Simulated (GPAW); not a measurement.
## A 7-layer slab of K(110) in an electric field

The cell holds 7 atoms: 7 K. Cell: a = 4.529 Å, b = 4.529 Å, c = 36.189 Å, α = 90.0°, β = 90.0°, γ = 70.5°. Vacuum lies along c.

```
K
1.0
     3.69817   -2.61500    0.00000
     3.69817    2.61500    0.00000
     0.00000    0.00000   36.18901
K
7
Direct
  0.00000 0.00000 0.19343
  0.50000 0.50000 0.29562
  0.00000 0.00000 0.39781
  0.50000 0.50000 0.50000
  0.00000 0.00000 0.60219
  0.50000 0.50000 0.70438
  0.00000 0.00000 0.80657
```

```
method                                         : GPAW, PAW setups; slab in vacuum (and 2 further levels or steps)
program                                        : GPAW 26.7.0
settings of one run                            : mode pw, cutoff 400 eV, PBE, k mesh (8, 8), fermi-dirac smearing, smearing width 0.1 eV, nbands 160, dipole on, probe 4.8 Å
cost                                           : 10 runs, 2 h in all on 1 thread of Intel Xeon Platinum 8259CL at 2.50GHz (Skylake/Cascade Lake), shared host (the runs of this entry)
notes                                          : The in-plane lattice was kept as typed, which isn’t the functional’s own and leaves some strain; spin-orbit coupling and temperature are left out.
work function, both faces                      : 2.39 eV
dipole along the normal                        : 6.0e-5 e Å, near the numerical noise
induced dipole per field                       : 2.97 e Å per V/Å
out-of-plane polarisability per area, α/(ε0 A) : 27.8 Å
```

The field induces 2.97 e Å per V/Å, a polarisable thickness α/(ε0 A) of 27.8 Å beside 22.2 Å between the outermost nuclei. A perfect conductor would give the distance between its two image planes; a dielectric of thickness t gives t(1 - 1/ε). The measured value for polycrystalline K, which weights the faces of low work function, is 2.29 eV (as compiled in "Anisotropic work function of elemental crystals", 2019, arxiv:1902.07811); the relaxed upper face lies 0.096 eV over it with PBE. Measured work functions scatter by a tenth of an eV or more between methods.

[Logs are printed without paths, hosts, clocks, repeated set-up lines and the standing remarks that a program may print on its own settings, such as how far it seeks lower states.]

[Hosts, paths, dates, database ids (printed as entryN), source tags and the programs' standing remarks are cut or masked in the printed files.]
